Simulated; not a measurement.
**Charge state −1 of H_i (antibonding, by N) in GaN (F-43m)**

One charge state (−1) of a hydrogen interstitial in GaN (F-43m), run in a cell of 54 host atoms with 1 H put in.

Method: plane-wave PAW DFT, r2SCAN; relaxation and single points of a defect supercell at fixed charge in a uniform background.

## 1. Starting point

The cell holds 55 atoms: 27 Ga, 27 N and 1 H. Its edges and angles: a = 9.542 Å, b = 9.542 Å, c = 9.542 Å, α = 60.0°, β = 60.0°, γ = 60.0°. It derives from GaN (space group F-43m). Nearest the centre at fractional (0.461, 0.284, 0.461): H55 at 0.00 Å, N28 at 1.03 Å, Ga45 at 1.88 Å, Ga29 at 1.88 Å, Ga27 at 1.88 Å, N40 at 2.41 Å, N24 at 2.41 Å, N22 at 2.41 Å. The cell carries charge −1.

Coordinates:

```xyz
55
Lattice="0.0000 6.7472 6.7472 6.7472 0.0000 6.7472 6.7472 6.7472 0.0000" Properties=species:S:1:pos:R:3 pbc="T T T"
Ga    0.0000    0.0000    0.0000
N     1.1245    1.1245    1.1245
Ga    2.2491    2.2491    0.0000
N     3.3736    3.3736    1.1245
Ga    4.4981    4.4981    0.0000
N     5.6227    5.6227    1.1245
Ga    2.2491    0.0000    2.2491
N     3.3736    1.1245    3.3736
Ga    4.4981    2.2491    2.2491
N     5.6227    3.3736    3.3736
Ga    6.7472    4.4981    2.2491
N     7.8717    5.6227    3.3736
Ga    4.4981    0.0000    4.4981
N     5.6227    1.1245    5.6227
Ga    6.7472    2.2491    4.4981
N     7.8717    3.3736    5.6227
Ga    8.9962    4.4981    4.4981
N    10.1208    5.6227    5.6227
Ga    0.0000    2.2491    2.2491
N     1.1245    3.3736    3.3736
Ga    2.2491    4.4981    2.2491
N     3.3736    5.6227    3.3736
Ga    4.4981    6.7472    2.2491
N     5.6227    7.8717    3.3736
Ga    2.2491    2.2491    4.4981
N     3.3736    3.3736    5.6227
Ga    4.4981    4.4981    4.4981
N     5.6227    5.6227    5.6227
Ga    6.7472    6.7472    4.4981
N     7.8717    7.8717    5.6227
Ga    4.4981    2.2491    6.7472
N     5.6227    3.3736    7.8717
Ga    6.7472    4.4981    6.7472
N     7.8717    5.6227    7.8717
Ga    8.9962    6.7472    6.7472
N    10.1208    7.8717    7.8717
Ga    0.0000    4.4981    4.4981
N     1.1245    5.6227    5.6227
Ga    2.2491    6.7472    4.4981
N     3.3736    7.8717    5.6227
Ga    4.4981    8.9962    4.4981
N     5.6227   10.1208    5.6227
Ga    2.2491    4.4981    6.7472
N     3.3736    5.6227    7.8717
Ga    4.4981    6.7472    6.7472
N     5.6227    7.8717    7.8717
Ga    6.7472    8.9962    6.7472
N     7.8717   10.1208    7.8717
Ga    4.4981    4.4981    8.9962
N     5.6227    5.6227   10.1208
Ga    6.7472    6.7472    8.9962
N     7.8717    7.8717   10.1208
Ga    8.9962    8.9962    8.9962
N    10.1208   10.1208   10.1208
H     5.0280    6.2173    5.0280
```

The host's dielectric constants go in as inputs: 6.01 for the electrons alone, 10.56 with the ions, computed on the host (DFPT, PBEsol, on the r2SCAN cell), and a cell off the functional's own equilibrium shifts the ionic part.

The cell's shortest repeat is 9.5 Å.

## 2. Relaxing the atoms, r2SCAN

Each atom starts 0.05 Å or so off its site in a random direction: a symmetric start keeps its symmetry, and would miss off-centre moves and Jahn–Teller distortions. Forces are taken on a 2×2×2 shifted mesh. The cell holds 1 electron more than the neutral one, with a uniform background that keeps it neutral on the whole.

Contents of qm1.relax/input.yaml:

```yaml
crystal:
  lattice:
    - [0.0, 6.7471812, 6.7471812]
    - [6.7471812, 0.0, 6.7471812]
    - [6.7471812, 6.7471812, 0.0]
  atoms:
    - { symbol: Ga, position: [0.0, 0.0, 0.0] }
    - { symbol: "N", position: [0.08333333, 0.08333333, 0.08333333] }
    - { symbol: Ga, position: [0.0, 0.0, 0.33333333] }
    - { symbol: "N", position: [0.08333333, 0.08333333, 0.41666667] }
    - { symbol: Ga, position: [0.0, 0.0, 0.66666667] }
    - { symbol: "N", position: [0.08333333, 0.08333333, 0.75] }
    - { symbol: Ga, position: [0.0, 0.33333333, 0.0] }
    - { symbol: "N", position: [0.08333333, 0.41666667, 0.08333333] }
    - { symbol: Ga, position: [0.0, 0.33333333, 0.33333333] }
    - { symbol: "N", position: [0.08333333, 0.41666667, 0.41666667] }
    - { symbol: Ga, position: [0.0, 0.33333333, 0.66666667] }
    - { symbol: "N", position: [0.08333333, 0.41666667, 0.75] }
    - { symbol: Ga, position: [0.0, 0.66666667, 0.0] }
    - { symbol: "N", position: [0.08333333, 0.75, 0.08333333] }
    - { symbol: Ga, position: [0.0, 0.66666667, 0.33333333] }
    - { symbol: "N", position: [0.08333333, 0.75, 0.41666667] }
    - { symbol: Ga, position: [0.0, 0.66666667, 0.66666667] }
    - { symbol: "N", position: [0.08333333, 0.75, 0.75] }
    - { symbol: Ga, position: [0.33333333, 0.0, 0.0] }
    - { symbol: "N", position: [0.41666667, 0.08333333, 0.08333333] }
    - { symbol: Ga, position: [0.33333333, 0.0, 0.33333333] }
    - { symbol: "N", position: [0.41666667, 0.08333333, 0.41666667] }
    - { symbol: Ga, position: [0.33333333, 0.0, 0.66666667] }
    - { symbol: "N", position: [0.41666667, 0.08333333, 0.75] }
    - { symbol: Ga, position: [0.33333333, 0.33333333, 0.0] }
    - { symbol: "N", position: [0.41666667, 0.41666667, 0.08333333] }
    - { symbol: Ga, position: [0.33333333, 0.33333333, 0.33333333] }
    - { symbol: "N", position: [0.41666667, 0.41666667, 0.41666667] }
    - { symbol: Ga, position: [0.33333333, 0.33333333, 0.66666667] }
    - { symbol: "N", position: [0.41666667, 0.41666667, 0.75] }
    - { symbol: Ga, position: [0.33333333, 0.66666667, 0.0] }
    - { symbol: "N", position: [0.41666667, 0.75, 0.08333333] }
    - { symbol: Ga, position: [0.33333333, 0.66666667, 0.33333333] }
    - { symbol: "N", position: [0.41666667, 0.75, 0.41666667] }
    - { symbol: Ga, position: [0.33333333, 0.66666667, 0.66666667] }
    - { symbol: "N", position: [0.41666667, 0.75, 0.75] }
    - { symbol: Ga, position: [0.66666667, 0.0, 0.0] }
    - { symbol: "N", position: [0.75, 0.08333333, 0.08333333] }
    - { symbol: Ga, position: [0.66666667, 0.0, 0.33333333] }
    - { symbol: "N", position: [0.75, 0.08333333, 0.41666667] }
    - { symbol: Ga, position: [0.66666667, 0.0, 0.66666667] }
    - { symbol: "N", position: [0.75, 0.08333333, 0.75] }
    - { symbol: Ga, position: [0.66666667, 0.33333333, 0.0] }
    - { symbol: "N", position: [0.75, 0.41666667, 0.08333333] }
    - { symbol: Ga, position: [0.66666667, 0.33333333, 0.33333333] }
    - { symbol: "N", position: [0.75, 0.41666667, 0.41666667] }
    - { symbol: Ga, position: [0.66666667, 0.33333333, 0.66666667] }
    - { symbol: "N", position: [0.75, 0.41666667, 0.75] }
    - { symbol: Ga, position: [0.66666667, 0.66666667, 0.0] }
    - { symbol: "N", position: [0.75, 0.75, 0.08333333] }
    - { symbol: Ga, position: [0.66666667, 0.66666667, 0.33333333] }
    - { symbol: "N", position: [0.75, 0.75, 0.41666667] }
    - { symbol: Ga, position: [0.66666667, 0.66666667, 0.66666667] }
    - { symbol: "N", position: [0.75, 0.75, 0.75] }
    - { symbol: H, position: [0.460735, 0.284462, 0.460735] }
  host:
    repeats: [3, 3, 3]
    atoms:
      - { symbol: Ga, position: [0.0, 0.0, 0.0] }
      - { symbol: "N", position: [0.25, 0.25, 0.25] }
total_charge: -1
basis:
  ecutwfc: 500
  xc_grid: 2
hamiltonian:
  xc: r2scan
kpoints:
  mp_grid: { grid: [2, 2, 2], shift: [0.5, 0.5, 0.5] }
scf:
  occupations: { method: fixed }
  max_iter: 80
output:
  forces: true
  charged_corrections:
    epsilon: 6.01
    static_epsilon: 10.56
    defect_position: [0.460735, 0.284462, 0.460735]
relax:
  f_tol: 0.02
  max_steps: 80
  random_displacement: { amplitude: 0.05, seed: 86 }
checkpoint:
  write: "../qm1.relax.run"
  compress: false
  write_wavefunctions: true
  write_every: 100000
```

On the command line:

```
$ dft run input.yaml --threads 4 --pin off --max-ram 7536MiB --backend cpu --events-out ev --progress --plain --runs-dir out
```

Numbers of over 12 decimals in the logs are rounded to 6 here.

Output:

```text
[... repeated set-up lines and file paths are left out, and long positions are rounded to six places ...]
Engine: dft, aarch64-unknown-linux-gnu
Pseudopotentials: kind: paw
Pseudopotential: Ga, paw, valence charge 13, recommended cutoff 500 eV (meta_gga), Ga.paw
Pseudopotential: N, paw, valence charge 5, recommended cutoff 500 eV (meta_gga), N.paw
Pseudopotential: H, paw, valence charge 1, recommended cutoff 500 eV (meta_gga), H.paw
Functional definition: r2SCAN
  parameter k0 = 0.174
  parameter k1 = 0.065
  parameter a1 = 4.9479
  exchange = r2scan_x(k0 = k0, k1 = k1, a1 = a1)
  correlation = r2scan_c
Crystal: 55 atoms, lattice volume = 614.323 Å³
Basis set: ecut = 500 eV, 15593 PW (Γ), exchange–correlation on 144×144×144 points (8 copies of the dense FFT grid, shifted against one another)
Bands: 299, of which v1, the nominal top of the filled ones, is band 244 counted from 1 (243 counted from 0)
Symmetry: 1 space group operations
k-points: 4 of 8 (time reversal used)
Non-local potential: Ga, projectors of the file, l = 0: 2, l = 1: 2, l = 2: 3, l = 3: 1
Non-local potential: N, projectors of the file, l = 0: 2, l = 1: 2, l = 2: 1
Non-local potential: H, projectors of the file, l = 0: 2, l = 1: 1
PAW form: soft (Blöchl's): semilocal exchange-correlation on the pseudo side does not see the compensation charge
PAW frozen core: Ga, regenerated for the run's functional (the file was generated under x = pbe(κ = 0.804, μ = 0.219515), c = pbe(β = 0.066725))
PAW frozen core: N, regenerated for the run's functional (the file was generated under x = pbe(κ = 0.804, μ = 0.219515), c = pbe(β = 0.066725))
PAW one-centre angular grid: Ga, 590 points (default); XC on 160 Gauss nodes
PAW one-centre angular grid: N, 302 points (default); XC on 160 Gauss nodes
PAW one-centre angular grid: H, 302 points (default); XC on 160 Gauss nodes
Initial density: superposition of atomic densities (neutral atoms scaled as one to the charged cell's electrons: chi_scale 0, normalization atom), corrected by the library's trained network
Initial wavefunctions: pseudopotential atomic-orbital guess
Functional: x = r2scan, c = r2scan; τ floored in thin density (d = 2e-4 eV/Å³)
SCF iter   1: F=—  HF=-112758.632077 eV  |F-HF|=—  |Δ(HF+E_count)|=         —  Δρ=5.74e-3  dr2=1.46e-1  dr2_τ=2.69e0  ethr=1.77e-3  ⟨swp⟩=4.2  Hψ=4119  notcnv=0  defer=211
preconditioner: auto → Resta (q_TF=auto, 2.626 Å⁻¹)  ε∞=4.6  [insulator: Δε(μ)=0.352 eV  Ē_g=17.468 eV  n_scr=168 (ndim 8)  ℏωp=33.1 eV  f_vac=0.001  ε∞_Penn≈4.6]
SCF iter   2: F=—  HF=-112759.611422 eV  |F-HF|=—  |Δ(HF+E_count)|=   9.79e-1  Δρ=4.63e-3  dr2=1.23e-1  dr2_τ=2.86e-3  ethr=2.99e-5  ⟨swp⟩=3.0  Hψ=2298  notcnv=0  defer=212
SCF iter   3: F=—  HF=-112759.624141 eV  |F-HF|=—  |Δ(HF+E_count)|=   1.27e-2  Δρ=2.64e-3  dr2=2.26e-2  dr2_τ=1.14e-3  ethr=2.52e-5  ⟨swp⟩=2.0  Hψ=1838  notcnv=0  defer=212
SCF iter   4: F=—  HF=-112759.637079 eV  |F-HF|=—  |Δ(HF+E_count)|=   1.29e-2  Δρ=4.70e-4  dr2=6.85e-4  dr2_τ=1.76e-4  ethr=4.64e-6  ⟨swp⟩=2.0  Hψ=1984  notcnv=0  defer=212
SCF iter   5: F=—  HF=-112759.637160 eV  |F-HF|=—  |Δ(HF+E_count)|=   8.09e-5  Δρ=1.73e-4  dr2=1.75e-4  dr2_τ=2.36e-5  ethr=1.40e-7  ⟨swp⟩=2.0  Hψ=2172  notcnv=0  defer=212
SCF iter   6: F=—  HF=-112759.637157 eV  |F-HF|=—  |Δ(HF+E_count)|=   3.47e-6  Δρ=6.73e-5  dr2=3.32e-5  dr2_τ=4.00e-6  ethr=3.59e-8  ⟨swp⟩=2.0  Hψ=1976  notcnv=0  defer=212
SCF iter   7: F=-112759.637154 eV  HF=-112759.637154 eV  |F-HF|=1.48e-7  |Δ(HF+E_count)|=   2.27e-6  Δρ=1.56e-5  dr2=1.85e-6  dr2_τ=6.18e-8  ethr=2.05e-9  ⟨swp⟩=4.0  Hψ=4032  notcnv=0
SCF 1 converged in 7 iterations: F = -112759.637154 eV  dr2 = 1.85e-6
  greatest PAW one-centre occupation: 0.995 electrons in one spin orbital (limit 2), on the Ga atom at site 26 (counted from 0), in its partial waves of l = 2
relax step   1: F+E_penalty+E_count = -112759.63715423 eV  Δ(F+E_penalty+E_count) = +0.000e0 eV  max|allowed force component| = 3.515e0 eV/Å  Δτ_max = 0.0000 Å  (7 SCF iters, dr2 threshold 1.00e-5 eV, accepted)
[... the SCF cycles and remarks between the steps are left out from here to the last step ...]
relax step   2: F+E_penalty+E_count = -112761.11113444 eV  Δ(F+E_penalty+E_count) = -1.474e0 eV  max|allowed force component| = 1.577e0 eV/Å  Δτ_max = 0.1064 Å  (6 SCF iters, dr2 threshold 1.00e-4 eV, accepted)
relax step   3: F+E_penalty+E_count = -112761.23452022 eV  Δ(F+E_penalty+E_count) = -1.234e-1 eV  max|allowed force component| = 3.656e0 eV/Å  Δτ_max = 0.1012 Å  (6 SCF iters, dr2 threshold 1.00e-4 eV, accepted)
relax step   4: F+E_penalty+E_count = -112761.59179202 eV  Δ(F+E_penalty+E_count) = -3.573e-1 eV  max|allowed force component| = 2.756e-1 eV/Å  Δτ_max = 0.1292 Å  (5 SCF iters, dr2 threshold 1.00e-4 eV, accepted)
relax step   5: F+E_penalty+E_count = -112761.61566118 eV  Δ(F+E_penalty+E_count) = -2.387e-2 eV  max|allowed force component| = 1.028e-1 eV/Å  Δτ_max = 0.0426 Å  (6 SCF iters, dr2 threshold 4.75e-6 eV, accepted)
relax step   6: F+E_penalty+E_count = -112761.63042121 eV  Δ(F+E_penalty+E_count) = -1.476e-2 eV  max|allowed force component| = 2.948e-1 eV/Å  Δτ_max = 0.0620 Å  (7 SCF iters, dr2 threshold 6.61e-7 eV, accepted)
relax step   7: F+E_penalty+E_count = -112761.70254262 eV  Δ(F+E_penalty+E_count) = -7.212e-2 eV  max|allowed force component| = 1.151e0 eV/Å  Δτ_max = 0.1969 Å  (7 SCF iters, dr2 threshold 1.21e-5 eV, accepted)
relax step   8: F+E_penalty+E_count = -112761.86442489 eV  Δ(F+E_penalty+E_count) = -1.619e-1 eV  max|allowed force component| = 1.473e0 eV/Å  Δτ_max = 0.1950 Å  (6 SCF iters, dr2 threshold 1.00e-4 eV, accepted)
relax step   9: F+E_penalty+E_count = -112762.04237910 eV  Δ(F+E_penalty+E_count) = -1.780e-1 eV  max|allowed force component| = 6.667e-1 eV/Å  Δτ_max = 0.1913 Å  (6 SCF iters, dr2 threshold 1.00e-4 eV, accepted)
relax step  10: F+E_penalty+E_count = -112762.03686627 eV  Δ(F+E_penalty+E_count) = +5.513e-3 eV  max|allowed force component| = 4.783e-1 eV/Å  Δτ_max = 0.1378 Å  (5 SCF iters, dr2 threshold 9.10e-5 eV, rejected (line search))
relax step  11: F+E_penalty+E_count = -112762.08883894 eV  Δ(F+E_penalty+E_count) = -4.646e-2 eV  max|allowed force component| = 2.566e-1 eV/Å  Δτ_max = 0.0569 Å  (8 SCF iters, accepted)
relax step  12: F+E_penalty+E_count = -112762.09529720 eV  Δ(F+E_penalty+E_count) = -6.458e-3 eV  max|allowed force component| = 4.863e-2 eV/Å  Δτ_max = 0.0136 Å  (5 SCF iters, dr2 threshold 9.76e-6 eV, accepted)
relax step  13: F+E_penalty+E_count = -112762.09570129 eV  Δ(F+E_penalty+E_count) = -4.041e-4 eV  max|allowed force component| = 3.183e-2 eV/Å  Δτ_max = 0.0072 Å  (6 SCF iters, accepted)
SCF iter   1: F=—  HF=-112762.095606 eV  |F-HF|=—  |Δ(HF+E_count)|=         —  Δρ=3.43e-4  dr2=3.76e-4  dr2_τ=9.89e-4  ethr=9.00e-7  ⟨swp⟩=4.0  Hψ=2700  notcnv=0  defer=212
SCF iter   2: F=—  HF=-112762.095986 eV  |F-HF|=—  |Δ(HF+E_count)|=   3.80e-4  Δρ=1.82e-4  dr2=7.59e-5  dr2_τ=2.49e-6  ethr=7.71e-8  ⟨swp⟩=2.0  Hψ=2280  notcnv=0  defer=206
SCF iter   3: F=—  HF=-112762.095822 eV  |F-HF|=—  |Δ(HF+E_count)|=   1.64e-4  Δρ=4.47e-5  dr2=9.76e-6  dr2_τ=8.59e-7  ethr=1.55e-8  ⟨swp⟩=2.0  Hψ=1970  notcnv=0  defer=202
SCF iter   4: F=—  HF=-112762.095824 eV  |F-HF|=—  |Δ(HF+E_count)|=   1.60e-6  Δρ=1.46e-5  dr2=1.13e-6  dr2_τ=1.97e-7  ethr=2.00e-9  ⟨swp⟩=2.0  Hψ=1970  notcnv=0  defer=202
SCF iter   5: F=—  HF=-112762.095824 eV  |F-HF|=—  |Δ(HF+E_count)|=   1.55e-8  Δρ=5.68e-6  dr2=1.62e-7  dr2_τ=1.15e-8  ethr=2.32e-10  ⟨swp⟩=2.0  Hψ=1970  notcnv=0  defer=202
SCF iter   6: F=-112762.095824 eV  HF=-112762.095824 eV  |F-HF|=1.84e-8  |Δ(HF+E_count)|=   3.57e-8  Δρ=1.91e-6  dr2=2.35e-8  dr2_τ=1.53e-9  ethr=2.05e-11  ⟨swp⟩=4.0  Hψ=4140  notcnv=0
SCF 14 converged in 6 iterations: F = -112762.095824 eV  dr2 = 2.35e-8
relax step  14: F+E_penalty+E_count = -112762.09582387 eV  Δ(F+E_penalty+E_count) = -1.226e-4 eV  max|allowed force component| = 7.838e-3 eV/Å  Δτ_max = 0.0040 Å  (6 SCF iters, accepted)
NSCF: frozen V_eff on 4 k-points
the band table was solved once a step of the walk had ended and its energy, with any forces and stress, was formed, with the checks that follow a solve (4749 applications of the Hamiltonian). They found nothing against the state; [...]
iter 1 solved again at ethr=4.82e-12 eV; its pass at ethr=3.10e-3 eV (dr2=2.35e-8 eV) is discarded
SCF iter   1: F=—  HF=-112762.095824 eV  |F-HF|=—  |Δ(HF+E_count)|=         —  Δρ=1.91e-6  dr2=2.35e-8  dr2_τ=1.53e-9  ethr=4.82e-12  ⟨swp⟩=1.0  Hψ=3320  notcnv=0
SCF iter   2: F=-112762.095824 eV  HF=-112762.095824 eV  |F-HF|=1.89e-9  |Δ(HF+E_count)|=   4.16e-9  Δρ=9.10e-7  dr2=6.12e-9  dr2_τ=3.23e-10  ethr=4.82e-12  ⟨swp⟩=4.0  Hψ=3373  notcnv=0
SCF 15 converged in 2 iterations: F = -112762.095824 eV  dr2 = 6.12e-9
NSCF: frozen V_eff on 4 k-points
the band table was solved once a step of the walk had ended and its energy, with any forces and stress, was formed, with the checks that follow a solve (3615 applications of the Hamiltonian). They found nothing against the state; [...]
SCF converged after 2 iterations
Free energy (F): -112762.095824 eV
Harris-Foulkes:  -112762.095824 eV  (|F-HF|=1.89e-9)
Internal energy: -112762.095824 eV  (E = F + TS)
E sigma→0 (E₀):  -112762.095824 eV
Fermi energy:    12.243219 eV
--- Per-component energies (eV) ---
  E_band       = -383.633197
  E_kinetic    = 6716.046903
  E_local      = -52599.855373  (includes V_loc(G=0)·N_el)
  E_nonlocal   = 12863.704406
  E_hartree    = 24265.674359
  E_xc         = -3313.613535
  E_vxc        = -3915.123541  (∫ρ·V_xc dr)
  E_paw        = -57697.480616  (= ΣΔE_a)
  E_vpaw       = -12193.992661  (= ΣTr[D̂ρ^β])
  E_aug_tail   = -0.001097  (compensation charges beyond the density's cutoff)
  E_vtau       = 214.238813  (kinetic-family band-sum trace: ∫τ·v_τ [+ j·A + Jᵃ·Aᵃ] dr)
  E_ewald      = -42978.139741
  E_core_change = -18.431130  (= ΣΔE_core)
  E_smearing   = -0.000000  (= −TS)
  E_closure    = -0.000000  (closes the sum)
  E_deformation_potential = -18.118903  (in the stress; not in F)
  Σ components = -112762.095824   (vs F -112762.095824, Δ=0.00e0)
--- Forces (eV/Å), atoms counted from 1 ---
  atom   1  Ga    -0.00117616     0.00037183    -0.00068700
  atom   2  N     -0.00107195     0.00015039     0.00006353
  [... 19 atoms left out ...]
  atom  22  N      0.00172757     0.00242181     0.00395781
  [... 1 atom left out ...]
  atom  24  N      0.00299447    -0.00140213     0.00171513
  [... 2 atoms left out ...]
  atom  27  Ga    -0.00232169    -0.00141524    -0.00320164
  atom  28  N     -0.00788061     0.00034391     0.00246406
  atom  29  Ga    -0.00055239    -0.00095143     0.00030800
  [... 9 atoms left out ...]
  atom  39  Ga     0.00177767     0.00112176    -0.00087237
  atom  40  N      0.00226953    -0.00447941    -0.00350183
  atom  41  Ga    -0.00142897     0.00150617    -0.00027412
  [... 3 atoms left out ...]
  atom  45  Ga    -0.00352240     0.00366860     0.00089272
  [... 9 atoms left out ...]
  atom  55  H     -0.00035790     0.00023345     0.00062774
  max |Σ_I F_I| component: 1.19e-3 eV/Å
--- Charged-cell corrections in eV (Makov–Payne, q = -1.000 e, ε = 10.560) ---
  F (periodic)     = -112762.095824  (uncorrected; the corrections below are reported, never added to it)
  E_corr1          = +0.231650  (monopole, q²α_M/2εL)
  F Makov-Payne    = -112761.864174  (F + E_corr1; no measured alignment; for a localised charge, not one spread in a band: unchecked)
  no potential alignment in this run, which stands beside a crystal: run the host's input off dft write-host-input, and read the two finished runs by dft place-levels (neither reads a slab, a wire or a sheet, whose cell leaves a vacuum)
--- Band table (eV) ---
  k-point 0: bands = ["-7.8725", "-7.1421", "-6.7519", "-6.6112", [... 291 left out ...] "19.0963", "19.6330", "19.6886", "19.7948"]
  k-point 1: bands = ["-7.8526", "-7.0382", "-6.8714", "-6.7211", [... 291 left out ...] "19.0896", "19.2063", "19.3406", "19.4327"]
  [... further k-points left out ...]
--- Relaxed structure (14 steps of the walk, 13 accepted, 0 SCFs on fresh bases) ---
  F+E_penalty+E_count = -112762.09582387 eV   max|allowed force component| = 7.838e-3 eV/Å
  atoms:
    - { symbol: Ga, position: [-0.001378, 0.005149, -0.001088] }
    - { symbol: N, position: [0.080684, 0.090636, 0.080979] }
    [... 19 atoms left out ...]
    - { symbol: N, position: [0.414021, 0.081902, 0.414314] }
    [... 1 atom left out ...]
    - { symbol: N, position: [0.413935, 0.081994, 0.756420] }
    [... 2 atoms left out ...]
    - { symbol: Ga, position: [0.328197, 0.337608, 0.328507] }
    - { symbol: N, position: [0.449890, 0.315315, 0.450515] }
    - { symbol: Ga, position: [0.328256, 0.337774, 0.671928] }
    [... 9 atoms left out ...]
    - { symbol: Ga, position: [0.666635, 0.001247, 0.331885] }
    - { symbol: N, position: [0.756061, 0.082174, 0.414173] }
    - { symbol: Ga, position: [0.666587, 0.001273, 0.666825] }
    [... 3 atoms left out ...]
    - { symbol: Ga, position: [0.671208, 0.338089, 0.328615] }
    [... 9 atoms left out ...]
    - { symbol: H, position: [0.493005, 0.185777, 0.493608] }
```

Run time: 12 min. Hardware: 4 threads of Arm Neoverse V1, shared host; peak memory 5.2 GiB; 49 min of CPU time.

(Part 1 of 2 ends here.)

[Logs are printed without paths, hosts, clocks, repeated set-up lines and the standing remarks that a program may print on its own settings, such as how far it seeks lower states.]

[Hosts, paths, dates, database ids (printed as entryN), source tags and the programs' standing remarks are cut or masked in the printed files.]

[A defect's name tells the site on which it was built; relaxed atoms can leave that site.]

[For some hosts the program warned that the k-mesh of the response run may be too coarse for force constants and the static dielectric constant; such warnings are not shown here.]
